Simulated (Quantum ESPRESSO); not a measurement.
# BN (P6_3mc): phonons under pressure, with a fit

Aim: pressure coefficients and Grüneisen parameters of the optical modes of BN (P6_3mc).

Main program and level: Quantum ESPRESSO 7.5; DFT LDA, scalar-relativistic, plane waves, PseudoDojo norm-conserving pseudopotentials.

## (1) Set-up

The structure is hexagonal, space group P6_3mc (No. 186). The conventional cell has a = 2.524 Å, b = 2.524 Å, c = 4.176 Å, α = 90.00°, β = 90.00°, γ = 120.00°. B has 4 N at 1.55 to 1.56 Å nearest. Nearest to N lie 4 B at 1.55 to 1.56 Å. Farther neighbours and most contacts between anions are not listed.

Coordinates:

```
B N
1.0
     2.52399    0.00000    0.00000
    -1.26200    2.18584    0.00000
     0.00000    0.00000    4.17571
B N
2 2
Direct
  0.66667 0.33333 0.99969
  0.33333 0.66667 0.49969
  0.66667 0.33333 0.62531
  0.33333 0.66667 0.12531
```

This is the cell after its relaxation at this level of theory, not the database cell from which that began.

## (2) Runs at several pressures

At each target pressure cell and atoms are relaxed, then the response at Γ is solved (no LO-TO term, no sum rule). Modes are followed by their symmetry labels, the optical ones numbered from below. Cutoff 92 Ry, k mesh 12×12×8. The relaxations use a cutoff a fifth higher.

From the response at 10 GPa:

Log:

```text
[banners, grids, parts of the stress and lines that vanish by symmetry left out]
Program PHONON v.7.5
     Reading xml data from directory:

[...]
Exchange-correlation= PW
                           (   1   4   0   0   0   0   0)
[...]
kinetic-energy cut-off    =      92.0000  Ry
     charge density cut-off    =     368.0000  Ry
     convergence threshold     =      1.0E-18
[...]
Exchange-correlation= PW
                           (   1   4   0   0   0   0   0)
[...]
q = (   0.0000000   0.0000000   0.0000000 )
     13 Sym.Ops. (with q -> -q+G )
     G cutoff =  208.6703  (  18065 G-vectors)     FFT grid: ( 30, 30, 48)
     number of k points=    95
[...]
Mode symmetry, C_6v (6mm)  point group:
[...]
Dielectric constant
[...]
End of electric fields calculation
          Dielectric constant in cartesian axis
          (       4.449132027      -0.000000000       0.000000000 )
          (      -0.000000000       4.449132027      -0.000000000 )
          (       0.000000000       0.000000000       4.595518620 )
          Effective charges (d Force / dE) in cartesian axis without acoustic sum rule applied (asr)
           atom    1  B     Mean Z*:        1.83474
      Ex  (        1.80377        0.00000       -0.00000 )
      Ey  (        0.00000        1.80377       -0.00000 )
      Ez  (        0.00000        0.00000        1.89667 )
           atom    2  B     Mean Z*:        1.83474
      Ex  (        1.80377        0.00000       -0.00000 )
      Ey  (        0.00000        1.80377       -0.00000 )
      Ez  (       -0.00000        0.00000        1.89667 )
           atom    3  N     Mean Z*:       -1.83474
      Ex  (       -1.80380        0.00000        0.00000 )
      Ey  (       -0.00000       -1.80380        0.00000 )
      Ez  (        0.00000       -0.00000       -1.89664 )
           atom    4  N     Mean Z*:       -1.83474
      Ex  (       -1.80380        0.00000        0.00000 )
      Ey  (        0.00000       -1.80380        0.00000 )
      Ez  (        0.00000        0.00000       -1.89664 )
          Effective charges Sum: Mean:       -0.00001
[...]
Effective charges (d Force / dE) in cartesian axis with asr applied:
           atom    1  B     Mean Z*:        1.83474
[...]
atom    2  B     Mean Z*:        1.83474
[...]
atom    3  N     Mean Z*:       -1.83474
[...]
atom    4  N     Mean Z*:       -1.83474
[...]
Representation #   1 mode #   1
[...]
End of self-consistent calculation
     Convergence has been achieved
     Representation #   2 mode #   2
[...]
Convergence has been achieved
     Representation #   7 modes #   9  10
[...]
End of self-consistent calculation
     Convergence has been achieved
     Representation #   8 modes #  11  12
[...]
End of self-consistent calculation
     Convergence has been achieved
[...]
Dielectric constant in cartesian axis
          (       4.449132027      -0.000000000       0.000000000 )
          (      -0.000000000       4.449132027      -0.000000000 )
          (       0.000000000       0.000000000       4.595518620 )
          Effective charges (d Force / dE) in cartesian axis without acoustic sum rule applied (asr)
           atom    1  B     Mean Z*:        1.83474
      Ex  (        1.80377        0.00000       -0.00000 )
      Ey  (        0.00000        1.80377       -0.00000 )
      Ez  (        0.00000        0.00000        1.89667 )
           atom    2  B     Mean Z*:        1.83474
      Ex  (        1.80377        0.00000       -0.00000 )
      Ey  (        0.00000        1.80377       -0.00000 )
      Ez  (       -0.00000        0.00000        1.89667 )
           atom    3  N     Mean Z*:       -1.83474
      Ex  (       -1.80380        0.00000        0.00000 )
      Ey  (       -0.00000       -1.80380        0.00000 )
      Ez  (        0.00000       -0.00000       -1.89664 )
           atom    4  N     Mean Z*:       -1.83474
      Ex  (       -1.80380        0.00000        0.00000 )
      Ey  (        0.00000       -1.80380        0.00000 )
      Ez  (        0.00000        0.00000       -1.89664 )
          Effective charges Sum: Mean:       -0.00001
[...]
Effective charges (d Force / dE) in cartesian axis with asr applied:
           atom    1  B     Mean Z*:        1.83474
[...]
atom    2  B     Mean Z*:        1.83474
[...]
atom    3  N     Mean Z*:       -1.83474
[...]
atom    4  N     Mean Z*:       -1.83474
[...]
q = (    0.000000000   0.000000000   0.000000000 )
[...]
freq (    1) =      -0.031966 [THz] =      -1.066275 [cm-1]
     freq (    2) =      -0.031966 [THz] =      -1.066275 [cm-1]
     freq (    3) =       0.012087 [THz] =       0.403192 [cm-1]
     freq (    4) =      14.379576 [THz] =     479.651026 [cm-1]
     freq (    5) =      14.379576 [THz] =     479.651026 [cm-1]
     freq (    6) =      30.522044 [THz] =    1018.105785 [cm-1]
     freq (    7) =      30.522044 [THz] =    1018.105785 [cm-1]
     freq (    8) =      30.560898 [THz] =    1019.401830 [cm-1]
     freq (    9) =      32.423815 [THz] =    1081.542057 [cm-1]
     freq (   10) =      33.360971 [THz] =    1112.802196 [cm-1]
     freq (   11) =      33.360971 [THz] =    1112.802196 [cm-1]
     freq (   12) =      34.637879 [THz] =    1155.395287 [cm-1]
[...]
Mode symmetry, C_6v (6mm)  point group:
     freq (   1-   2) =         -1.1  [cm-1]   --> E_1             I+R
     freq (   3-   3) =          0.4  [cm-1]   --> A_1             I+R
     freq (   4-   5) =        479.7  [cm-1]   --> E_2             R
     freq (   6-   7) =       1018.1  [cm-1]   --> E_2             R
     freq (   8-   8) =       1019.4  [cm-1]   --> B_1
     freq (   9-   9) =       1081.5  [cm-1]   --> A_1             I+R
     freq (  10-  11) =       1112.8  [cm-1]   --> E_1             I+R
     freq (  12-  12) =       1155.4  [cm-1]   --> B_1

   JOB DONE.
```

The run near 6.0 GPa is held back.

| pressure (GPa) | volume (Å³/atom) | E2(1) (cm⁻¹) | E2(2) (cm⁻¹) | B1(1) (cm⁻¹) | A1 (cm⁻¹) | E1 (cm⁻¹) | B1(2) (cm⁻¹) |
| --- | --- | --- | --- | --- | --- | --- | --- |
| -0.01 | 5.759 | 477.53 | 984.01 | 985.95 | 1048.80 | 1081.64 | 1137.38 |
| 1.00 | 5.745 | 477.77 | 987.58 | 989.35 | 1052.12 | 1084.90 | 1139.22 |
| 2.00 | 5.731 | 478.00 | 991.07 | 992.83 | 1055.50 | 1088.09 | 1141.06 |
| 4.00 | 5.703 | 478.43 | 997.97 | 999.63 | 1062.13 | 1094.39 | 1144.70 |
| 6.00 | 5.676 | ? | ? | ? | ? | ? | ? |
| 8.00 | 5.649 | 479.26 | 1011.48 | 1012.92 | 1075.16 | 1106.74 | 1151.86 |
| 10.00 | 5.623 | 479.65 | 1018.11 | 1019.40 | 1081.54 | 1112.80 | 1155.40 |

## (3) The fit

With u = ln(V/V₀), counted from the first relaxed cell, a cubic through P(u) has the slope −B at u = 0, which gives B = 400 GPa. Polynomials ln ω = ln ω₀ − γ u + c u² + d u³ through the other rows give γ, and the pressure coefficient is dω/dP = γ ω₀ / B. The held-back run has u = -0.0146.

| mode | ω₀ (cm⁻¹) | γ | c | d | dω/dP (cm⁻¹/GPa) | secant from 0 to 1 GPa | predicted at 6.0 GPa |
| --- | --- | --- | --- | --- | --- | --- | --- |
| E2(1) | 477.5 | 0.200 | -0.95 | -13.1 | 0.24 | 0.24 | 478.9 |
| E2(2) | 984.0 | 1.446 | -1.54 | -25.3 | 3.55 | 3.55 | 1004.8 |
| B1(1) | 985.9 | 1.398 | 0.89 | 42.5 | 3.44 | 3.39 | 1006.3 |
| A1 | 1048.8 | 1.278 | 1.11 | 33.9 | 3.35 | 3.31 | 1068.7 |
| E1 | 1081.6 | 1.201 | -1.09 | -20.4 | 3.24 | 3.25 | 1100.6 |
| B1(2) | 1137.4 | 0.650 | 0.29 | -0.6 | 1.85 | 1.83 | 1148.3 |

## (4) The run that was held back

Log:

```text
[banners, grids, parts of the stress and lines that vanish by symmetry left out]
[banner, memory and clock lines left out]
Program PHONON v.7.5

[...]
Exchange-correlation= PW
                           (   1   4   0   0   0   0   0)
[...]
kinetic-energy cut-off    =      92.0000  Ry
     charge density cut-off    =     368.0000  Ry
     convergence threshold     =      1.0E-18
[...]
Exchange-correlation= PW
                           (   1   4   0   0   0   0   0)
[...]
q = (   0.0000000   0.0000000   0.0000000 )
     13 Sym.Ops. (with q -> -q+G )
     G cutoff =  209.9828  (  18293 G-vectors)     FFT grid: ( 30, 30, 48)
     number of k points=    95
[...]
Mode symmetry, C_6v (6mm)  point group:
[...]
Dielectric constant
[...]
End of electric fields calculation
          Dielectric constant in cartesian axis
          (       4.456460542      -0.000000000       0.000000000 )
          (      -0.000000000       4.456460542      -0.000000000 )
          (       0.000000000       0.000000000       4.604332550 )
          Effective charges (d Force / dE) in cartesian axis without acoustic sum rule applied (asr)
           atom    1  B     Mean Z*:        1.83917
      Ex  (        1.80806       -0.00000        0.00000 )
      Ey  (        0.00000        1.80806       -0.00000 )
      Ez  (        0.00000        0.00000        1.90140 )
           atom    2  B     Mean Z*:        1.83917
      Ex  (        1.80806       -0.00000       -0.00000 )
      Ey  (        0.00000        1.80806       -0.00000 )
      Ez  (       -0.00000       -0.00000        1.90140 )
[...]
atom    4  N     Mean Z*:       -1.83918
      Ex  (       -1.80809        0.00000        0.00000 )
      Ey  (        0.00000       -1.80809        0.00000 )
      Ez  (        0.00000        0.00000       -1.90137 )
          Effective charges Sum: Mean:       -0.00001
[...]
Effective charges (d Force / dE) in cartesian axis with asr applied:
           atom    1  B     Mean Z*:        1.83918
[...]
atom    2  B     Mean Z*:        1.83918
[...]
atom    3  N     Mean Z*:       -1.83918
[...]
atom    4  N     Mean Z*:       -1.83918
[...]
q = (    0.000000000   0.000000000   0.000000000 )
[...]
freq (    1) =      -0.038941 [THz] =      -1.298933 [cm-1]
     freq (    2) =      -0.038941 [THz] =      -1.298933 [cm-1]
     freq (    3) =      -0.017435 [THz] =      -0.581555 [cm-1]
     freq (    4) =      14.355602 [THz] =     478.851341 [cm-1]
     freq (    5) =      14.355602 [THz] =     478.851341 [cm-1]
     freq (    6) =      30.122411 [THz] =    1004.775476 [cm-1]
     freq (    7) =      30.122411 [THz] =    1004.775476 [cm-1]
     freq (    8) =      30.169197 [THz] =    1006.336077 [cm-1]
     freq (    9) =      32.038411 [THz] =    1068.686356 [cm-1]
     freq (   10) =      32.995413 [THz] =    1100.608522 [cm-1]
     freq (   11) =      32.995413 [THz] =    1100.608522 [cm-1]
     freq (   12) =      34.425109 [THz] =    1148.298023 [cm-1]
[...]
Mode symmetry, C_6v (6mm)  point group:
     freq (   1-   2) =         -1.3  [cm-1]   --> E_1             I+R
     freq (   3-   3) =         -0.6  [cm-1]   --> A_1             I+R
     freq (   4-   5) =        478.9  [cm-1]   --> E_2             R
     freq (   6-   7) =       1004.8  [cm-1]   --> E_2             R
     freq (   8-   8) =       1006.3  [cm-1]   --> B_1
     freq (   9-   9) =       1068.7  [cm-1]   --> A_1             I+R
     freq (  10-  11) =       1100.6  [cm-1]   --> E_1             I+R
     freq (  12-  12) =       1148.3  [cm-1]   --> B_1
```

It gives 478.85 (E2(1)), 1004.78 (E2(2)), 1006.34 (B1(1)), 1068.69 (A1), 1100.61 (E1) and 1148.30 (B1(2)) cm⁻¹; the largest miss is 0.01 cm⁻¹.

## (5) Results

* pressure coefficient of E2(1): 0.24 cm⁻¹/GPa
* pressure coefficient of E2(2): 3.55 cm⁻¹/GPa
* pressure coefficient of B1(1): 3.44 cm⁻¹/GPa
* pressure coefficient of A1: 3.35 cm⁻¹/GPa
* pressure coefficient of E1: 3.24 cm⁻¹/GPa
* pressure coefficient of B1(2): 1.85 cm⁻¹/GPa
* bulk modulus: 400 GPa

Of the modes listed, the E2(2) mode of BN (P6_3mc) shifts most, by 3.6 cm⁻¹ a GPa at zero pressure. All listed modes stiffen under pressure. These are harmonic values at zero temperature for the structure held in this symmetry; a run at Γ can't show instabilities elsewhere in the zone, and a change of phase was not looked for.

Wall times in the study that this comes from, which may hold more runs than are used here (LDA, BN, 4 atoms, k-mesh 12×12×8, cutoff 92 Ry), all on 8 MPI ranks of Arm Neoverse V1, shared host:

| program | run | runs | wall time |
| --- | --- | --- | --- |
| Quantum ESPRESSO's pw.x | SCF | 7 | 7.5 to 9.1 s each |
| Quantum ESPRESSO's ph.x | phonons by linear response | 7 | 2.1 to 2.5 min each |

Each time is that of one step. Some steps read the files of earlier runs, which need not all be listed here.

[Host names and launcher messages were left out of these logs when they were recorded.]

[Logs are printed without paths, hosts, clocks, repeated set-up lines and the standing remarks that a program may print on its own settings, such as how far it seeks lower states.]

[Hosts, paths, dates, database ids (printed as entryN), source tags and the programs' standing remarks are cut or masked in the printed files.]
